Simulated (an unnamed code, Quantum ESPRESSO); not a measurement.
## Equation of state of corundum Al2O3

How stiff is corundum Al2O3 under hydrostatic load? Each row relaxes cell and atoms at a set pressure. The phase is followed to these pressures whether or not it stays the stable one.

Calculated with the unnamed code, PBEsol, PAW files of the set soft_1, cutoff 600 eV, Fermi–Dirac smearing 0.02 eV, k-mesh 7×7×7, no spin polarisation, no spin-orbit coupling.

Reference cell, relaxed at zero pressure with PBEsol (R-3c): a = 5.1391 Å, b = 5.1391 Å, c = 5.1391 Å, α = 55.34°, β = 55.34°, γ = 55.34°.

```csv
atom,x,y,z
Al,0.3520,0.3520,0.3520
Al,0.1480,0.1480,0.1480
Al,0.6480,0.6480,0.6480
Al,0.8520,0.8520,0.8520
O,0.5559,0.9441,0.2500
O,0.2500,0.5559,0.9441
O,0.9441,0.2500,0.5559
O,0.4441,0.0559,0.7500
O,0.7500,0.4441,0.0559
O,0.0559,0.7500,0.4441
```

```
V (Å³/atom)    V/V0  P (GPa)  E − E0 (meV/atom)
     8.3906  0.9804    4.989                2.6
     8.2371  0.9624    9.999                9.7
     8.0965  0.9460   15.000               20.7
     7.9667  0.9309   19.997               34.8
     7.7336  0.9036   29.994               71.0
```

V0 = 8.5585 Å³ an atom, where the residual pressure P0 is +0.002 GPa. **Question.** Fit the Birch–Murnaghan law and give the pressure and the energy at V = 8.7064 Å³ an atom, a row left out above.

With the Eulerian strain f = ½[(V0/V)^(2/3) − 1] and F = (P − P0)/[3f(1 + 2f)^(5/2)], the third-order law is the line F = B0 + (3/2) B0 (B′ − 4) f.

| f | F (GPa) |
| --- | --- |
| 0.03495 | 241.58 |
| 0.02446 | 241.77 |
| 0.01884 | 241.86 |
| 0.01292 | 241.92 |
| 0.00665 | 241.92 |

A straight line through the 5 rows: the means are 0.01956 for f and 241.81 for F, Σ(Δx)² = 0.0004721 and ΣΔxΔy = −0.005922, so the slope is −0.005922/0.0004721 = −12.543 and the intercept 241.81 − (−12.543)(0.01956) = 242.06.

Hence B0 = 242.1 GPa and B′ = 4 + (−12.5)/(1.5 × 242.1) = 3.97. For the withheld volume f = −0.00568, F = 242.13 GPa and P = −4.01 GPa, an extrapolation past the fitted rows. The run itself gives −4.00 GPa, so the estimate misses by 0.01 GPa, a rounding's worth.

Integrating the same law gives E − E0 = (9/2) B0 V0 f²[1 + (B′ − 4) f] + P0(V0 − V), with 1 GPa Å³ = 6.2415 meV: 1.9 meV an atom. The run itself gives 1.9 meV, so the estimate misses by 0.0 meV, a rounding's worth.

The same fit over all rows at other levels or in other programs gives B0 = 244 GPa with PBEsol (Quantum ESPRESSO, PseudoDojo) and 244 GPa with PBEsol (Quantum ESPRESSO, GBRV).

Measured volume: 8.490 Å³ an atom (doi:10.1107/S1600576714003379, 298 K), so V0 is +0.8 % off. A stiffness follows the volume as d ln B/d ln V = −B′, which moves B0 by about +3 % when it is taken at the measured volume.

The calculation is for a static lattice, while measurements hold thermal and zero-point motion.

Measured cost of this study's runs, whether or not they are used above (PBEsol, Al2O3, 10 atoms, k-mesh 7×7×7), on shared hosts:

| program | run | cutoff | hardware | runs | wall time |
| --- | --- | --- | --- | --- | --- |
| unnamed code | cell relaxation and bands | 600 eV | 4 threads of Arm Neoverse V1 | 7 | 9.9 to 23 s each |
| unnamed code | cell relaxation | 600 eV | 4 threads of Arm Neoverse V1 | 1 | 13 s |

[Logs are printed without paths, hosts, clocks, repeated set-up lines and the standing remarks that a program may print on its own settings, such as how far it seeks lower states.]

[This study's Quantum ESPRESSO runs used version 7.5.]
